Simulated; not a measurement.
# MgF2 (P4_2/mnm): Se_F, q = −1

Aim: the structure, spin and electronic states of Se_F in MgF2 (P4_2/mnm) with charge −1. The model is a cell of 72 host atoms with 1 F taken out and 1 Se put in.

Calculated with an electronic-structure code; plane-wave PAW DFT, PBEsol; relaxation and single points of a defect supercell at fixed charge in a uniform background.

## (1) Set-up

The cell holds 72 atoms: 24 Mg, 47 F and 1 Se. Its edges and angles: a = 9.279 Å, b = 9.279 Å, c = 9.191 Å, α = 90.0°, β = 90.0°, γ = 90.0°. It derives from MgF2 (space group P4_2/mnm). Nearest the centre at fractional (0.402, 0.598, 0.500): Se28 at 0.00 Å, Mg25 at 1.99 Å, Mg62 at 2.00 Å, Mg68 at 2.00 Å, F48 at 2.58 Å, F29 at 2.82 Å, F15 at 2.82 Å, F35 at 2.82 Å. The cell carries charge −1.

As a file:

```xyz
72
Lattice="9.2787 0.0000 0.0000 0.0000 9.2787 0.0000 0.0000 0.0000 9.1909" Properties=species:S:1:pos:R:3 pbc="T T T"
Mg    2.3197    2.3197    1.5318
Mg    0.0000    0.0000    0.0000
F     3.2315    3.2315    0.0000
F     3.7276    0.9118    1.5318
F     1.4079    1.4079    0.0000
F     0.9118    3.7276    1.5318
Mg    2.3197    2.3197    4.5955
Mg    0.0000    0.0000    3.0636
F     3.2315    3.2315    3.0636
F     3.7276    0.9118    4.5955
F     1.4079    1.4079    3.0636
F     0.9118    3.7276    4.5955
Mg    2.3197    2.3197    7.6591
Mg    0.0000    0.0000    6.1273
F     3.2315    3.2315    6.1273
F     3.7276    0.9118    7.6591
F     1.4079    1.4079    6.1273
F     0.9118    3.7276    7.6591
Mg    2.3197    6.9591    1.5318
Mg    0.0000    4.6394    0.0000
F     3.2315    7.8709    0.0000
F     3.7276    5.5512    1.5318
F     1.4079    6.0472    0.0000
F     0.9118    8.3669    1.5318
Mg    2.3197    6.9591    4.5955
Mg    0.0000    4.6394    3.0636
F     3.2315    7.8709    3.0636
Se    3.7276    5.5512    4.5955
F     1.4079    6.0472    3.0636
F     0.9118    8.3669    4.5955
Mg    2.3197    6.9591    7.6591
Mg    0.0000    4.6394    6.1273
F     3.2315    7.8709    6.1273
F     3.7276    5.5512    7.6591
F     1.4079    6.0472    6.1273
F     0.9118    8.3669    7.6591
Mg    6.9591    2.3197    1.5318
Mg    4.6394    0.0000    0.0000
F     7.8709    3.2315    0.0000
F     8.3669    0.9118    1.5318
F     6.0472    1.4079    0.0000
F     5.5512    3.7276    1.5318
Mg    6.9591    2.3197    4.5955
Mg    4.6394    0.0000    3.0636
F     7.8709    3.2315    3.0636
F     8.3669    0.9118    4.5955
F     6.0472    1.4079    3.0636
F     5.5512    3.7276    4.5955
Mg    6.9591    2.3197    7.6591
Mg    4.6394    0.0000    6.1273
F     7.8709    3.2315    6.1273
F     8.3669    0.9118    7.6591
F     6.0472    1.4079    6.1273
F     5.5512    3.7276    7.6591
Mg    6.9591    6.9591    1.5318
Mg    4.6394    4.6394    0.0000
F     7.8709    7.8709    0.0000
F     8.3669    5.5512    1.5318
F     6.0472    6.0472    0.0000
F     5.5512    8.3669    1.5318
Mg    6.9591    6.9591    4.5955
Mg    4.6394    4.6394    3.0636
F     7.8709    7.8709    3.0636
F     8.3669    5.5512    4.5955
F     6.0472    6.0472    3.0636
F     5.5512    8.3669    4.5955
Mg    6.9591    6.9591    7.6591
Mg    4.6394    4.6394    6.1273
F     7.8709    7.8709    6.1273
F     8.3669    5.5512    7.6591
F     6.0472    6.0472    6.1273
F     5.5512    8.3669    7.6591
```

The host's dielectric constants go in as inputs: (2.03, 2.03, 2.06) for the electrons alone, (5.73, 5.73, 4.84) with the ions, from a response run on this crystal (DFPT, PBEsol) at that run's own cell.

The cell's shortest repeat is 9.2 Å.

## (2) Relaxation, PBEsol

Random displacements of about 0.05 Å break the site symmetry at the start, so that the relaxation can reach a distorted minimum if there is one. Forces are taken at one point at (¼, ¼, ¼). The cell holds 1 electron more than the neutral one, with a uniform background that keeps it neutral on the whole.

Input file qm1.relax/input.yaml:

```yaml
crystal:
  lattice:
    - [4.63936861, 0.0, 0.0]
    - [0.0, 4.63936861, 0.0]
    - [0.0, 0.0, 3.06364118]
  atoms:
    - { symbol: Mg, position: [0.5, 0.5, 0.5] }
    - { symbol: Mg, position: [0.0, 0.0, 0.0] }
    - { symbol: F, position: [0.69653738, 0.69653738, 0.0] }
    - { symbol: F, position: [0.80346262, 0.19653738, 0.5] }
    - { symbol: F, position: [0.30346262, 0.30346262, 0.0] }
    - { symbol: F, position: [0.19653738, 0.80346262, 0.5] }
  supercell: [2, 2, 3]
  defects: [{ substitution: { at: 27, symbol: Se } }]
total_charge: -1
basis:
  ecutwfc: 420
  xc_grid: 2
hamiltonian:
  xc: pbesol
  pseudopotentials: { kind: paw, paw: { folder: soft_1 }, xc_functional: pbe }
kpoints:
  mp_grid: { grid: [1, 1, 1], shift: [0.25, 0.25, 0.25] }
scf:
  occupations: { method: fixed }
  max_iter: 60
output:
  forces: true
  charged_corrections: { epsilon: [2.03, 2.03, 2.06], static_epsilon: [5.73, 5.73, 4.84] }
relax:
  f_tol: 0.02
  max_steps: 80
  random_displacement: { amplitude: 0.05, seed: 7165 }
checkpoint:
  write: "../qm1.relax.run"
  compress: false
  write_wavefunctions: true
  write_every: 100000
```

Launch:

```sh
$ dft run input.yaml --threads 4 --pin off --max-ram 15073MiB --backend cpu --events-out ev --progress --plain --runs-dir out
```

Numbers of over 12 decimals in the logs are rounded to 6 here.

The log of the run:

```text
[... repeated set-up lines and file paths are left out, and long positions are rounded to six places ...]
Engine: dft, aarch64-unknown-linux-gnu
Pseudopotentials: kind: paw
Pseudopotential: Mg, paw, valence charge 10, recommended cutoff 420 eV (normal), soft_1/Mg.paw
Pseudopotential: F, paw, valence charge 7, recommended cutoff 420 eV (normal), soft_1/F.paw
Pseudopotential: Se, paw, valence charge 16, recommended cutoff 420 eV (normal), soft_1/Se.paw
Functional definition: PBEsol
  exchange = pbesol_x
  correlation = pbesol_c
Crystal: 72 atoms, lattice volume = 791.292 Å³
Basis set: ecut = 420 eV, 15483 PW (Γ), exchange–correlation on 128×128×128 points (8 copies of the dense FFT grid, shifted against one another)
Bands: 365, of which v1, the nominal top of the filled ones, is band 293 counted from 1 (292 counted from 0)
Symmetry: 1 space group operations
k-points: 1
Non-local potential: Mg, projectors of the file, l = 0: 3, l = 1: 2, l = 2: 1
Non-local potential: F, projectors of the file, l = 0: 2, l = 1: 2, l = 2: 1
Non-local potential: Se, projectors of the file, l = 0: 2, l = 1: 2, l = 2: 3, l = 3: 1
PAW form: soft (Blöchl's): semilocal exchange-correlation on the pseudo side does not see the compensation charge
PAW frozen core: Mg, regenerated for the run's functional, and the local potential with it (the file was generated under x = pbe(κ = 0.804, μ = 0.219515), c = pbe(β = 0.066725))
PAW frozen core: F, regenerated for the run's functional, and the local potential with it (the file was generated under x = pbe(κ = 0.804, μ = 0.219515), c = pbe(β = 0.066725))
PAW frozen core: Se, regenerated for the run's functional, and the local potential with it (the file was generated under x = pbe(κ = 0.804, μ = 0.219515), c = pbe(β = 0.066725))
PAW one-centre angular grid: Mg, 110 points (default); XC on 64 Gauss nodes
PAW one-centre angular grid: F, 110 points (default); XC on 64 Gauss nodes
PAW one-centre angular grid: Se, 590 points (default); XC on 64 Gauss nodes
Initial density: superposition of atomic densities (chi_scale 0.1, normalization cell, long waves kept (reshape's long-wave potential 0.85 eV rms))
Initial wavefunctions: pseudopotential atomic-orbital guess
Functional: x = pbesol(κ = 0.804, μ = 0.123457), c = pbesol(β = 0.046)
SCF iter   1: F=—  HF=-89079.884099 eV  |F-HF|=—  |Δ(HF+E_count)|=         —  Δρ=1.25e-1  dr2=1.14e2  ethr=3.10e-3  ⟨swp⟩=6.0  Hψ=1100  notcnv=0  defer=68
preconditioner: auto → Resta (q_TF=auto, 2.595 Å⁻¹)  ε∞=3.1  [insulator: Δε(μ)=4.939 eV  Ē_g=17.941 eV  n_scr=250 (ndim 8)  ℏωp=25.9 eV  f_vac=0.004  ε∞_Penn≈3.1]
SCF iter   2: F=—  HF=-89045.713459 eV  |F-HF|=—  |Δ(HF+E_count)|=    3.42e1  Δρ=4.93e-2  dr2=2.39e1  ethr=3.10e-3  ⟨swp⟩=3.0  Hψ=692  notcnv=0  defer=68
SCF iter   3: F=—  HF=-89039.476813 eV  |F-HF|=—  |Δ(HF+E_count)|=    6.24e0  Δρ=2.01e-2  dr2=4.81e0  ethr=3.10e-3  ⟨swp⟩=2.0  Hψ=664  notcnv=0  defer=68
SCF iter   4: F=—  HF=-89038.013321 eV  |F-HF|=—  |Δ(HF+E_count)|=    1.46e0  Δρ=5.33e-3  dr2=2.60e-1  ethr=8.21e-4  ⟨swp⟩=2.0  Hψ=664  notcnv=0  defer=69
SCF iter   5: F=—  HF=-89038.004868 eV  |F-HF|=—  |Δ(HF+E_count)|=   8.45e-3  Δρ=1.87e-3  dr2=2.21e-2  ethr=4.44e-5  ⟨swp⟩=2.0  Hψ=662  notcnv=0  defer=70
SCF iter   6: F=—  HF=-89038.011159 eV  |F-HF|=—  |Δ(HF+E_count)|=   6.29e-3  Δρ=1.01e-3  dr2=5.06e-3  ethr=3.76e-6  ⟨swp⟩=2.0  Hψ=662  notcnv=0  defer=70
SCF iter   7: F=—  HF=-89038.012571 eV  |F-HF|=—  |Δ(HF+E_count)|=   1.41e-3  Δρ=2.80e-4  dr2=4.74e-4  ethr=8.64e-7  ⟨swp⟩=2.0  Hψ=568  notcnv=0  defer=70
SCF iter   8: F=—  HF=-89038.012924 eV  |F-HF|=—  |Δ(HF+E_count)|=   3.53e-4  Δρ=6.33e-5  dr2=3.24e-5  ethr=8.09e-8  ⟨swp⟩=2.0  Hψ=566  notcnv=0  defer=70
SCF iter   9: F=-89038.012938 eV  HF=-89038.012935 eV  |F-HF|=2.74e-6  |Δ(HF+E_count)|=   1.13e-5  Δρ=2.19e-5  dr2=3.60e-6  ethr=1.71e-9  ⟨swp⟩=4.0  Hψ=1224  notcnv=0
SCF 1 converged in 9 iterations: F = -89038.012938 eV  dr2 = 3.60e-6
  greatest PAW one-centre occupation: 1.001 electrons in one spin orbital (limit 2), on the Mg atom at site 24 (counted from 0), in its partial waves of l = 1
relax step   1: F+E_penalty+E_count = -89038.01293763 eV  Δ(F+E_penalty+E_count) = +0.000e0 eV  max|allowed force component| = 5.726e0 eV/Å  Δτ_max = 0.0000 Å  (9 SCF iters, dr2 threshold 1.00e-5 eV, accepted)
[... the SCF cycles and remarks between the steps are left out from here to the last step ...]
relax step   2: F+E_penalty+E_count = -89041.17909954 eV  Δ(F+E_penalty+E_count) = -3.166e0 eV  max|allowed force component| = 2.165e0 eV/Å  Δτ_max = 0.1947 Å  (6 SCF iters, dr2 threshold 1.00e-4 eV, accepted)
relax step   3: F+E_penalty+E_count = -89042.88176083 eV  Δ(F+E_penalty+E_count) = -1.703e0 eV  max|allowed force component| = 8.831e-1 eV/Å  Δτ_max = 0.2000 Å  (6 SCF iters, dr2 threshold 1.00e-4 eV, accepted)
relax step   4: F+E_penalty+E_count = -89043.09267682 eV  Δ(F+E_penalty+E_count) = -2.109e-1 eV  max|allowed force component| = 4.513e-1 eV/Å  Δτ_max = 0.2000 Å  (6 SCF iters, dr2 threshold 1.00e-4 eV, accepted)
relax step   5: F+E_penalty+E_count = -89043.19730866 eV  Δ(F+E_penalty+E_count) = -1.046e-1 eV  max|allowed force component| = 2.150e-1 eV/Å  Δτ_max = 0.2000 Å  (6 SCF iters, dr2 threshold 3.39e-5 eV, accepted)
relax step   6: F+E_penalty+E_count = -89043.27134388 eV  Δ(F+E_penalty+E_count) = -7.404e-2 eV  max|allowed force component| = 1.402e-1 eV/Å  Δτ_max = 0.1902 Å  (6 SCF iters, dr2 threshold 1.05e-5 eV, accepted)
relax step   7: F+E_penalty+E_count = -89043.30240225 eV  Δ(F+E_penalty+E_count) = -3.106e-2 eV  max|allowed force component| = 8.722e-2 eV/Å  Δτ_max = 0.1033 Å  (6 SCF iters, dr2 threshold 4.46e-6 eV, accepted)
relax step   8: F+E_penalty+E_count = -89043.30532792 eV  Δ(F+E_penalty+E_count) = -2.926e-3 eV  max|allowed force component| = 1.060e-2 eV/Å  Δτ_max = 0.0183 Å  (5 SCF iters, dr2 threshold 2.94e-6 eV, accepted)
iter 1 solved again at ethr=1.07e-10 eV; its pass at ethr=3.10e-3 eV (dr2=6.30e-7 eV) is discarded
SCF iter   1: F=—  HF=-89043.305506 eV  |F-HF|=—  |Δ(HF+E_count)|=         —  Δρ=1.03e-5  dr2=6.32e-7  ethr=1.07e-10  ⟨swp⟩=1.0  Hψ=893  notcnv=0  defer=68
SCF iter   2: F=—  HF=-89043.305328 eV  |F-HF|=—  |Δ(HF+E_count)|=   1.78e-4  Δρ=4.80e-6  dr2=2.00e-7  ethr=1.07e-10  ⟨swp⟩=2.0  Hψ=590  notcnv=0  defer=68
SCF iter   3: F=-89043.305328 eV  HF=-89043.305328 eV  |F-HF|=2.20e-9  |Δ(HF+E_count)|=   5.53e-8  Δρ=2.58e-6  dr2=5.02e-8  ethr=1.71e-11  ⟨swp⟩=4.0  Hψ=956  notcnv=0
SCF 9 converged in 3 iterations: F = -89043.305328 eV  dr2 = 5.02e-8
relax step   9: F+E_penalty+E_count = -89043.30532808 eV  Δ(F+E_penalty+E_count) = -1.565e-7 eV  max|allowed force component| = 1.055e-2 eV/Å  Δτ_max = 0.0000 Å  (3 SCF iters, accepted)
NSCF: frozen V_eff on 1 k-points
the band table was solved once a step of the walk had ended and its energy, with any forces and stress, was formed, with the checks that follow a solve (1508 applications of the Hamiltonian). They found nothing against the state; [...]
SCF converged after 3 iterations
Free energy (F): -89043.305328 eV
Harris-Foulkes:  -89043.305328 eV  (|F-HF|=2.20e-9)
Internal energy: -89043.305328 eV  (E = F + TS)
E sigma→0 (E₀):  -89043.305328 eV
Fermi energy:    5.928862 eV
--- Per-component energies (eV) ---
  E_band       = -10093.585997
  E_kinetic    = 11185.957899
  E_local      = -67729.863515  (includes V_loc(G=0)·N_el)
  E_nonlocal   = 8450.145027
  E_hartree    = 24099.481465
  E_xc         = -4330.088169
  E_vxc        = -5574.640995  (∫ρ·V_xc dr)
  E_paw        = -18361.659744  (= ΣΔE_a)
  E_vpaw       = -4624.173451  (= ΣTr[D̂ρ^β])
  E_aug_tail   = 0.028778  (compensation charges beyond the density's cutoff)
  E_ewald      = -42361.723022
  E_core_change = 4.415953  (= ΣΔE_core)
  E_smearing   = -0.000000  (= −TS)
  E_closure    = -0.000000  (closes the sum)
  E_deformation_potential = -13.125170  (in the stress; not in F)
  Σ components = -89043.305328   (vs F -89043.305328, Δ=0.00e0)
--- Forces (eV/Å), atoms counted from 1 ---
  atom   1  Mg    -0.00889370    -0.01042073     0.00262116
  atom   2  Mg     0.00566927     0.00336720     0.00069417
  [... 12 atoms left out ...]
  atom  15  F      0.01020169     0.00352545     0.00474448
  [... 9 atoms left out ...]
  atom  25  Mg     0.00241391     0.00566834    -0.00069201
  [... 2 atoms left out ...]
  atom  28  Se     0.00727201     0.00254318    -0.00142984
  atom  29  F     -0.00664005    -0.00483442     0.00097823
  [... 3 atoms left out ...]
  atom  33  F      0.00082927    -0.00551048     0.00336918
  [... 1 atom left out ...]
  atom  35  F     -0.00730375    -0.00408791    -0.00005433
  [... 12 atoms left out ...]
  atom  48  F      0.00385982    -0.00143872     0.00042183
  [... 13 atoms left out ...]
  atom  62  Mg    -0.00698985     0.00084886     0.00056231
  [... 5 atoms left out ...]
  atom  68  Mg    -0.00651166     0.00113855    -0.00166347
  [... 2 atoms left out ...]
  atom  71  F      0.00235807    -0.00159317     0.00044571
  [... 1 atom left out ...]
  max |Σ_I F_I| component: 1.18e-4 eV/Å
--- Charged-cell corrections in eV (Makov–Payne, q = -1.000 e, ε = [5.730, 5.730, 4.840]) ---
  F (periodic)     = -89043.305328  (uncorrected; the corrections below are reported, never added to it)
  E_corr1          = +0.406973  (monopole, q²α_M/2ε̄L, of the cell on which ε is isotropic)
  F Makov-Payne    = -89042.898355  (F + E_corr1; no measured alignment; for a localised charge, not one spread in a band: unchecked)
  no potential alignment in this run, which stands beside a crystal: run the host's input off dft write-host-input, and read the two finished runs by dft place-levels (neither reads a slab, a wire or a sheet, whose cell leaves a vacuum)
--- Band table (eV) ---
  k-point 0: bands = ["-68.1472", "-68.1408", "-68.1397", "-68.1248", [... 357 left out ...] "17.9999", "18.0592", "18.1408", "18.1638"]
--- Relaxed structure (9 steps of the walk, 9 accepted, 0 SCFs on fresh bases) ---
  F+E_penalty+E_count = -89043.30532808 eV   max|allowed force component| = 1.055e-2 eV/Å
  atoms:
    - { symbol: Mg, position: [0.253081, 0.245229, 0.164808] }
    - { symbol: Mg, position: [0.000682, 0.001761, 0.000443] }
    [... 12 atoms left out ...]
    - { symbol: F, position: [0.383540, 0.310198, 0.687511] }
    [... 9 atoms left out ...]
    - { symbol: Mg, position: [0.229016, 0.778437, 0.500430] }
    [... 2 atoms left out ...]
    - { symbol: Se, position: [0.331331, 0.548426, 0.500494] }
    - { symbol: F, position: [0.114416, 0.684122, 0.320912] }
    [... 3 atoms left out ...]
    - { symbol: F, position: [0.341367, 0.857345, 0.669052] }
    [... 1 atom left out ...]
    - { symbol: F, position: [0.114390, 0.684154, 0.679965] }
    [... 12 atoms left out ...]
    - { symbol: F, position: [0.618859, 0.403901, 0.500443] }
    [... 13 atoms left out ...]
    - { symbol: Mg, position: [0.513869, 0.487548, 0.325123] }
    [... 5 atoms left out ...]
    - { symbol: Mg, position: [0.513895, 0.487487, 0.675804] }
    [... 2 atoms left out ...]
    - { symbol: F, position: [0.654552, 0.651678, 0.669260] }
    [... 1 atom left out ...]
```

The job ended after 2 min (4 threads of Arm Neoverse V1, shared host; peak memory 1.9 GiB; 7.4 min of CPU time).

Relaxation path:

```tsv
step	energy less that of the first step (eV)	largest force component (eV/Å)
1	0.0000	5.7258
2	-3.1662	2.1648
3	-4.8688	0.8831
4	-5.0797	0.4513
5	-5.1844	0.2150
6	-5.2584	0.1402
7	-5.2895	0.0872
8	-5.2924	0.0106
9	-5.2924	0.0106
```

The atoms that moved most (Å, from the sites as typed, ahead of the random displacement, the mean shift of all atoms taken out):

```tsv
atom	dx	dy	dz	length
Se28	-0.648	-0.462	0.000	0.796
F15	0.332	-0.353	0.187	0.520
F9	0.332	-0.353	-0.187	0.519
F35	-0.342	0.301	0.118	0.470
F29	-0.341	0.301	-0.118	0.470
Mg25	-0.190	0.264	0.000	0.325
F12	-0.263	-0.177	0.000	0.317
F30	-0.061	0.206	0.000	0.215
```

The largest force component ends at 0.0106 eV/Å, within the tolerance of 0.02 eV/Å. The energy fell by 5.29 eV, counted from the randomly displaced start.

Neighbours of Se28 at the end:

```tsv
atom	distance (Å)
Mg25	2.336
Mg68	2.405
Mg62	2.405
Mg7	2.690
F15	2.842
F9	2.842
F12	2.876
F35	2.891
F29	2.891
```

(Part 1 of 2 ends here.)

[Logs are printed without paths, hosts, clocks, repeated set-up lines and the standing remarks that a program may print on its own settings, such as how far it seeks lower states.]

[Hosts, paths, dates, database ids (printed as entryN), source tags and the programs' standing remarks are cut or masked in the printed files.]

[A defect's name tells the site on which it was built; relaxed atoms can leave that site.]

[For some hosts the program warned that the k-mesh of the response run may be too coarse for force constants and the static dielectric constant; such warnings are not shown here.]
